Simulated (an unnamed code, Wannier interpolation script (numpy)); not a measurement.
**PtAu: Hall response under strain**

Aim: follow the Hall conductivities of PtAu as the cell is strained.

Calculated with the unnamed code; PBE, plane waves, spinors with spin–orbit coupling; Wannier interpolation.

### Step 1. Starting point

The structure is hexagonal, space group P-6m2 (No. 187). The conventional cell has a = 2.799 Å, b = 2.799 Å, c = 4.837 Å, α = 90.00°, β = 90.00°, γ = 120.00°. Pt has 6 Pt at 2.80 Å and 6 Au at 2.91 Å nearest. Nearest to Au lie 6 Au at 2.80 Å and 6 Pt at 2.91 Å. Farther neighbours are not listed.

The cell is taken from the Materials Project. The cell comes from a database of computed structures and need not be a phase that has been made.

### Step 2. The state with spin–orbit coupling, the unnamed code

A spin Hall current needs spin–orbit coupling here, so the states are spinors from the start. The run fixes the density and the energy scale for the windows of the Wannier step. A path through the zone is solved too, as a test for the model.

Input file input.yaml:

```yaml
crystal:
  lattice:
    - [2.7991356199, 0.0, 0.0]
    - [-1.39956781, 2.4241225555, 0.0]
    - [0.0, 0.0, 4.83734269]
  atoms:
    - { symbol: Pt, position: [0.66666667, 0.33333333, 0.0] }
    - { symbol: Au, position: [0.0, 0.0, 0.5] }
kpoints:
  mp_grid: { grid: [9, 9, 5] }
  band_path:
    path:
      - [0.0, 0.0, 0.0]
      - [0.5, 0.0, 0.0]
      - [0.3333333333, 0.3333333333, 0.0]
      - [0.0, 0.0, 0.0]
      - [0.0, 0.0, 0.5]
      - [0.5, 0.0, 0.5]
    npoints: 15
scf:
  occupations: { method: fermi_dirac, width: 0.05 }
  n_extra_bands: 17
  max_iter: 120
hamiltonian:
  xc: pbe
magnetization:
  noncollinear: true
  spin_orbit: true
output:
  write_bands: true
  eigenvalues: true
checkpoint:
  write: ck
```

Started as:

```sh
$ dft run input.yaml --threads 4 --pin off --max-ram 9216MiB --backend cpu --events-out ev --progress --plain --runs-dir out
```

Numbers of over 12 decimals in the logs are rounded to 6 here.

The log of the run:

```text
scf.n_extra_bands = 17 over 37 filled bands (N_el = 37.0): the run solves 54 bands
Engine: dft, x86_64-unknown-linux-gnu
Pseudopotentials: kind: paw_fr
Pseudopotential: Pt, paw_fr, valence charge 18, recommended cutoff 420 eV (normal), Pt.paw#standard-fr
Pseudopotential: Au, paw_fr, valence charge 19, recommended cutoff 420 eV (normal), Au.paw#standard-fr
Functional definition: PBE
[...]
k-point 0: bands = [... 33 lower, 18.8082, 20.1422, 20.1422, 20.1498, 20.1498, 20.9235, 20.9235, 24.9567, ... 13 higher]
  k-point 1: bands = [... 33 lower, 18.8887, 18.9110, 19.0144, 20.2643, 20.2643, 20.8587, 20.8916, 26.8723, ... 13 higher]
  k-point 2: bands = [... 33 lower, 19.1632, 19.1953, 19.2552, 20.2207, 20.2207, 20.7577, 20.7832, 30.3691, ... 13 higher]
  k-point 35: bands = [... 33 lower, 19.9761, 20.5405, 20.6833, 25.8640, 26.0079, 26.0304, 26.1632, 27.5055, ... 13 higher]
[key lines of the parts left out:]
SCF converged after 9 iterations
Magnetization: |M| = 0.0000 μB,  M = (+0.0000, +0.0000, +0.0000) μB
Free energy (F): -25744.381258 eV
Fermi energy:    21.130991 eV
```

It took 4.8 s on 4 threads of Intel Xeon Platinum 8488C (Sapphire Rapids), shared host; peak memory 0.64 GiB.

Numbers from this step:

```yaml
fermi_energy: 21.13 eV
```

The run, held to time reversal, converged; its Fermi energy lies at 21.13 eV on this program's zero.

### Step 3. Wannier functions

Hall sums need up to millions of k-points, far too many to solve directly. Wannier functions carry the Hamiltonian from a coarse mesh to any point. States in the frozen window are kept exactly on the mesh, and the wide outer window gives the s and p orbitals states to project on.

Trial orbitals: Pt 6s, Pt 6p, Pt 5d, Au 6s, Au 6p and Au 5d (36 spinor functions). The windows are counted from the Fermi energy of the run before: outer to 38.5 eV above it, frozen to 3.0 eV.

input.yaml, the sections that differ from step 2:

```yaml
kpoints:
  mp_grid: { grid: [9, 9, 5] }
checkpoint:
  read: ck
output:
  wannier:
    kmesh: [6, 6, 3]
    projections:
      - { species: Pt, l: s, shell: 6 }
      - { species: Pt, l: p, shell: 6 }
      - { species: Pt, l: d, shell: 5 }
      - { species: Au, l: s, shell: 6 }
      - { species: Au, l: p, shell: 6 }
      - { species: Au, l: d, shell: 5 }
    seedname: w
    disentanglement: { window: [11.35, 59.65], frozen_window: [11.35, 24.13] }
# crystal, scf, hamiltonian, magnetization: as in step 2
```

The log of the run:

```text
Pt: the file doesn't list 6p, so it is added from the neutral free atom; the dataset's partial waves leave at most 1.5e-2 of an orbital's norm unspanned inside its sphere
Au: the file doesn't list 6p, so it is added from the neutral free atom; the dataset's partial waves leave at most 1.8e-2 of an orbital's norm unspanned inside its sphere
[...]
Crystal: 2 atoms, lattice volume = 32.824 Å³
[...]
k-point 0: bands = [... 33 lower, 18.8082, 20.1422, 20.1422, 20.1498, 20.1498, 20.9235, 20.9235, 24.9566, ... 13 higher]
  k-point 1: bands = [... 33 lower, 18.8886, 18.9109, 19.0144, 20.2642, 20.2642, 20.8587, 20.8916, 26.8723, ... 13 higher]
  k-point 2: bands = [... 33 lower, 19.1631, 19.1952, 19.2551, 20.2206, 20.2206, 20.7577, 20.7832, 30.3691, ... 13 higher]
  k-point 35: bands = [... 33 lower, 19.9761, 20.5404, 20.6833, 25.8640, 26.0078, 26.0304, 26.1632, 27.5055, ... 13 higher]
[key lines of the parts left out:]
SCF converged after 3 iterations
Magnetization: |M| = 0.0000 μB,  M = (+0.0000, +0.0000, +0.0000) μB
Free energy (F): -25744.381258 eV
Fermi energy:    21.130954 eV
```

It took 15 s on 4 threads; peak memory 1 GiB.

The run wrote the overlaps, projections and energies for the next step.

### Step 4. Interpolation on dense meshes

Now the model is summed over the zone. Several meshes show the convergence; the finer ones use the symmetry of the state to skip equivalent points.

A script picks the subspace from the projections, lowers the spread by a short descent, and takes spin and orbital operators from the orthonormalised projections. Pairs of states closer than 0.02 eV are damped in the spin and orbital sums (the key broadening serves the optics alone). Meshes are rounded to multiples of the Wannier mesh, and the results are averaged over the point group, which imposes its zeros and equalities. The tops of the windows are set anew from the energies on the Wannier mesh. The key l_leaves_out drops the listed p shells from the orbital operator. 

Input file berry.in:

```
seed = w
model = projections
fermi_energy = 21.13099
temperature = 300
threads = 4
electrons = 21
meshes = 30 30 15  60 60 30  84 84 42
reduce_mesh = true
outer_window = 11.35 58.71
frozen_window = 11.35 24.13
subspace_iterations = 15
spread_steps = 150
start = atomic
l_leaves_out = 2 5  # p shells of the metals
broadening = 0.1
plane = -0.5 -0.5 -0.0  1 0 0  0 1 0
plane_points = 61
node_window = 0.2
node_mesh = 14
bands_file = bands.tsv
path = 0 0 0  0.5 -0 0  0.33333333 0.33333333 0  0 0 0  0 0 0.5  0.5 -0 0.5
check_window = 1.5
```

Started as:

```sh
$ python berry.py berry.in
```

The log of the run:

```text
Wannier interpolation of Berry-phase quantities

 bands 86, functions 36, k-points 108 (6 6 3), neighbours 8
 states in the outer window: 62 to 69; frozen: 20 to 24
 subspace: Omega_I = 29.0770 A^2 after 15 iterations; least singular value of the projections 8.06e-02; spread descent 150 steps; share on the trial orbitals 0.9898
 total spread 37.4964 A^2
   n      centre (A)                     spread (A^2)
   1    1.5990    1.2750   -0.1933     1.0778
   2    1.2031    1.2608   -0.1741     1.0662
   3    1.4404    1.1884    0.5360     1.1147
   4    1.3735    1.1887    0.5396     1.1126
   5    0.8385    1.1671   -0.1542     1.1576
   6    1.9209    1.1813   -0.1527     1.1341
[...]
sums are averaged over 24 operations of the point group (12 with time reversal)
 Fermi level of the model for 21 electrons at 300 K: 21.1412 eV (+10 meV from the typed one)

 bands on the path within 1.5 eV of the Fermi level: miss against the run's own, r.m.s. 8.9 meV, largest 39 meV (781 levels)
 model ready after 37 s

 anomalous Hall conductivity at the Fermi level (S/cm)
   mesh            T = 0: yz          zx          xy    |  T: yz          zx          xy       seconds   points summed
   30   30   15          0.0         0.0         0.0  |         0.0         0.0         0.0      11.4     13500
   60   60   30          0.0         0.0         0.0  |         0.0         0.0         0.0       8.0      9072
   84   84   42          0.0         0.0         0.0  |         0.0         0.0         0.0      17.2     20736
 mesh 30 30 15: spin Hall z:xy x:yz y:zx     618.2    1737.9    1865.0; orbital    1191.9    -253.9     741.8; Nernst   0.000   0.000   0.000
 mesh 60 60 30: spin Hall z:xy x:yz y:zx     675.5    1785.0    1892.6; orbital    1232.2    -233.6     743.8; Nernst   0.000   0.000   0.000
 mesh 84 84 42: spin Hall z:xy x:yz y:zx     678.3    1731.4    1894.0; orbital    1245.4    -224.2     758.5; Nernst   0.000   0.000   0.000
 largest part removed by the averaging on the shifted mesh 30 30 15 (noise of model and mesh): ahc 47, shc 129, ohc 93

 at the Fermi level, T = 300 K: states below 20.999, density of states 1.028 /eV a cell
[...]
plasma energies xx yy zz (eV):    6.385    6.385    5.310
[...]
spin Hall conductivity ((hbar/e) S/cm); rows current, columns field
   x         0.0        0.0        0.0
             0.0        0.0     1731.4
             0.0    -1894.0        0.0
   y         0.0        0.0    -1731.4
             0.0        0.0        0.0
          1894.0        0.0        0.0
   z         0.0      678.3        0.0
          -678.3        0.0        0.0
             0.0        0.0        0.0
 orbital (atom-centred) Hall conductivity ((hbar/e) S/cm); rows current, columns field
   x         0.0        0.0        0.0
             0.0        0.0     -224.2
             0.0     -758.5        0.0
   y         0.0        0.0      224.2
             0.0        0.0        0.0
           758.5        0.0        0.0
   z         0.0     1245.4        0.0
         -1245.4        0.0        0.0
             0.0        0.0        0.0
[...]
curvature map on 61 x 61 points: largest |Omega| x y z (A^2)     1187.3     2309.7       52.1

 touching points of neighbouring bands within 0.2 eV: 10 found (3 s; the search isn't exhaustive)
    k (fractional)              lower band  E-EF (eV)  Chern number
  -0.0022   0.3881   0.0036       21       0.182 line or unresolved
   0.3893  -0.0538  -0.0037       21       0.071 line or unresolved
   0.3690  -0.2586   0.0023       21      -0.173 line or unresolved
   0.4364   0.0017  -0.0362       19       0.134 line or unresolved
  -0.4390   0.4397  -0.0704       19       0.155 line or unresolved
  -0.0083   0.3787  -0.4738       22       0.121       +1
   0.3836  -0.0066  -0.4732       22       0.164       +1
  -0.3753   0.3826  -0.4728       22       0.154       +1
   0.3827  -0.3766  -0.4739       22       0.155       +1
  -0.0038  -0.3789  -0.4742       22       0.173       +1

 done after 82 s
```

It took 82 s on 4 threads; peak memory 0.53 GiB; 3.4 min of CPU time.

The model follows the run's bands within 1.5 eV of the Fermi energy to 8.9 meV r.m.s. and 39 meV at worst, inside the 50 and 400 meV that were set as limits.

On the meshes from coarse to fine the spin Hall component z:xy at 300 K reads 618, 676 and 678 (hbar/e) S/cm. The last step changes it by under 1 %, so at the Fermi energy the sum has settled for this model.

T = 300 K, mesh [84, 84, 42]. Spin Hall conductivity against shift of the Fermi energy, zero at the neutral filling; values in (hbar/e) S/cm:

```
shift of the Fermi energy (eV)  z:xy   x:yz  y:zx
                         -1.50   822   -364  1569
                         -1.40   944    105  2100
                         -1.35   858    209  1982
                         -1.25   832   82.2  1603
                         -1.20   867  -48.9  1422
                         -1.10   864    228  1192
                         -1.00   832    956  1391
                         -0.95   791   1154  1509
                         -0.85   560   1732  1612
                         -0.75   139   1916  1674
                         -0.70  41.7   1933  1697
                         -0.60   474   1693  1647
                         -0.55   724   1560  1611
                         -0.45  1036   1503  1633
                         -0.35   998   1600  1848
                         -0.30   940   1645  1868
                         -0.20   763   1724  1899
                         -0.10   697   1777  1904
                         -0.05   682   1744  1901
                          0.00   678   1731  1894
                          0.05   660   1708  1883
                          0.10   702   1669  1849
                          0.20   770   1552  1740
                          0.30   854   1482  1596
                          0.35   883   1463  1526
                          0.45   891   1448  1527
                          0.55   807   1400  1553
                          0.60   718   1384  1526
                          0.70   613   1233  1340
                          0.75   552   1198  1284
                          0.85   424   1170  1158
                          0.95   336   1118  1131
                          1.00   293   1098  1074
                          1.10   237   1149  1044
                          1.20   223   1060   974
                          1.25   212   1164   920
                          1.35   213   1026   892
                          1.40   214   1037   864
                          1.50   199   1118   832
```

### Step 5. Self-consistent run, the unnamed code

The cell is changed (volume strain +0.060, counted from the unstrained cell), and the chain is run anew.

The cell differs from the one that the last finished run ended in (a 2.799 → 2.854 Å, b 2.799 → 2.854 Å, c 4.837 → 4.932 Å).

input.yaml, the sections that differ from step 3:

```yaml
crystal:
  lattice:
    - [2.85403457, 0.0, 0.0]
    - [-1.42701728, 2.47166644, 0.0]
    - [0.0, 0.0, 4.93221663]
  atoms:
    - { symbol: Pt, position: [0.66666667, 0.33333333, 0.0] }
    - { symbol: Au, position: [0.0, 0.0, 0.5] }
kpoints:
  mp_grid: { grid: [8, 8, 4] }
  band_path:
    path:
      - [0.0, 0.0, 0.0]
      - [0.5000000003, 8.0e-10, 0.0]
      - [0.3333333335, 0.3333333339, 0.0]
      - [0.0, 0.0, 0.0]
      - [0.0, 0.0, 0.5]
      - [0.5000000003, 8.0e-10, 0.5]
    npoints: 15
output:
  write_bands: true
  eigenvalues: true
checkpoint:
  write: ck
# scf, hamiltonian, magnetization: as in step 3
```

Started as:

```sh
$ dft run input.yaml --threads 4 --pin off --max-ram 9216MiB --backend cpu --events-out ev --progress --plain --runs-dir out
```

The log of the run:

```text
[...]
Crystal: 2 atoms, lattice volume = 34.793 Å³
Basis set: ecut = 420 eV, 701 PW (Γ)
Bands: 54, of which v1, the nominal top of the filled ones, is band 37 counted from 1 (36 counted from 0)
Symmetry: 12 space group operations + 12 with time reversal
[...]
k-points: 30 of 256 (time reversal used)
Projection manifold: j_resolved (fully-relativistic pseudo-atomic orbitals)
[...]
k-point 0: bands = [... 33 lower, 17.3849, 18.5524, 18.5524, 18.8153, 18.8153, 19.3285, 19.3285, 23.0321, ... 13 higher]
  k-point 1: bands = [... 33 lower, 17.5170, 17.5312, 17.6243, 18.6914, 18.6914, 19.2450, 19.2777, 25.7379, ... 13 higher]
  k-point 2: bands = [... 33 lower, 17.7315, 17.7840, 17.7840, 18.6429, 18.6429, 19.1714, 19.1714, 29.9676, ... 13 higher]
  k-point 29: bands = [... 33 lower, 18.5183, 19.0268, 19.1716, 23.5480, 23.5597, 24.2322, 24.3077, 24.6225, ... 13 higher]
[key lines of the parts left out:]
SCF converged after 10 iterations
Magnetization: |M| = 0.0000 μB,  M = (+0.0000, +0.0000, +0.0000) μB
Free energy (F): -25744.334214 eV
Fermi energy:    19.492677 eV
```

It took 5.2 s on 4 threads; peak memory 0.64 GiB; 19 s of CPU time.

This step gave:

```
Fermi energy : 19.49 eV
```

The run, held to time reversal, converged; its Fermi energy lies at 19.49 eV on this program's zero.

### Step 6. The Wannier set

The Wannier step is made anew for this run.

Trial orbitals: Pt 6s, Pt 6p, Pt 5d, Au 6s, Au 6p and Au 5d (36 spinor functions). The windows are counted from the Fermi energy of the run before: outer to 37.1 eV above it, frozen to 3.0 eV.

input.yaml, the sections that differ from step 5:

```yaml
kpoints:
  mp_grid: { grid: [8, 8, 4] }
checkpoint:
  read: ck
output:
  wannier:
    kmesh: [6, 6, 3]
    projections:
      - { species: Pt, l: s, shell: 6 }
      - { species: Pt, l: p, shell: 6 }
      - { species: Pt, l: d, shell: 5 }
      - { species: Au, l: s, shell: 6 }
      - { species: Au, l: p, shell: 6 }
      - { species: Au, l: d, shell: 5 }
    seedname: w
    disentanglement: { window: [10.34, 56.55], frozen_window: [10.34, 22.49] }
# crystal, scf, hamiltonian, magnetization: as in step 5
```

The log of the run:

```text
[...]
Crystal: 2 atoms, lattice volume = 34.793 Å³
Basis set: ecut = 420 eV, 701 PW (Γ)
Bands: 54, of which v1, the nominal top of the filled ones, is band 37 counted from 1 (36 counted from 0)
Symmetry: 12 space group operations + 12 with time reversal
[...]
k-points: 30 of 256 (time reversal used)
Projection manifold: j_resolved (fully-relativistic pseudo-atomic orbitals)
[...]
k-point 0: bands = [... 33 lower, 17.3849, 18.5524, 18.5524, 18.8153, 18.8153, 19.3285, 19.3285, 23.0321, ... 13 higher]
  k-point 1: bands = [... 33 lower, 17.5170, 17.5312, 17.6243, 18.6914, 18.6914, 19.2451, 19.2777, 25.7379, ... 13 higher]
  k-point 2: bands = [... 33 lower, 17.7315, 17.7840, 17.7840, 18.6429, 18.6429, 19.1714, 19.1714, 29.9676, ... 13 higher]
  k-point 29: bands = [... 33 lower, 18.5183, 19.0268, 19.1716, 23.5480, 23.5597, 24.2322, 24.3077, 24.6225, ... 13 higher]
[key lines of the parts left out:]
SCF converged after 3 iterations
Magnetization: |M| = 0.0000 μB,  M = (+0.0000, +0.0000, +0.0000) μB
Free energy (F): -25744.334214 eV
Fermi energy:    19.492681 eV
```

The job ended after 15 s (4 threads; peak memory 1.1 GiB).

The run warns that some states missed the solver's threshold; the test on the path below shows whether that reached the model.

The run wrote the overlaps, projections and energies for the next step.

(Continued in part 2 of 2.)

[Logs and program files are shortened in this print: banners, set-up blocks, solver, clock and traceback lines can be left out without a mark of their own.]

[Logs are printed without paths, hosts, clocks, repeated set-up lines and the standing remarks that a program may print on its own settings, such as how far it seeks lower states.]

[Hosts, paths, dates, database ids (printed as entryN), source tags and the programs' standing remarks are cut or masked in the printed files.]

[Where a cell is said to come from a database of computed structures, the database is the Materials Project.]

[Lattice constants of own cells that a recipe calls measured were typed without a cited source.]
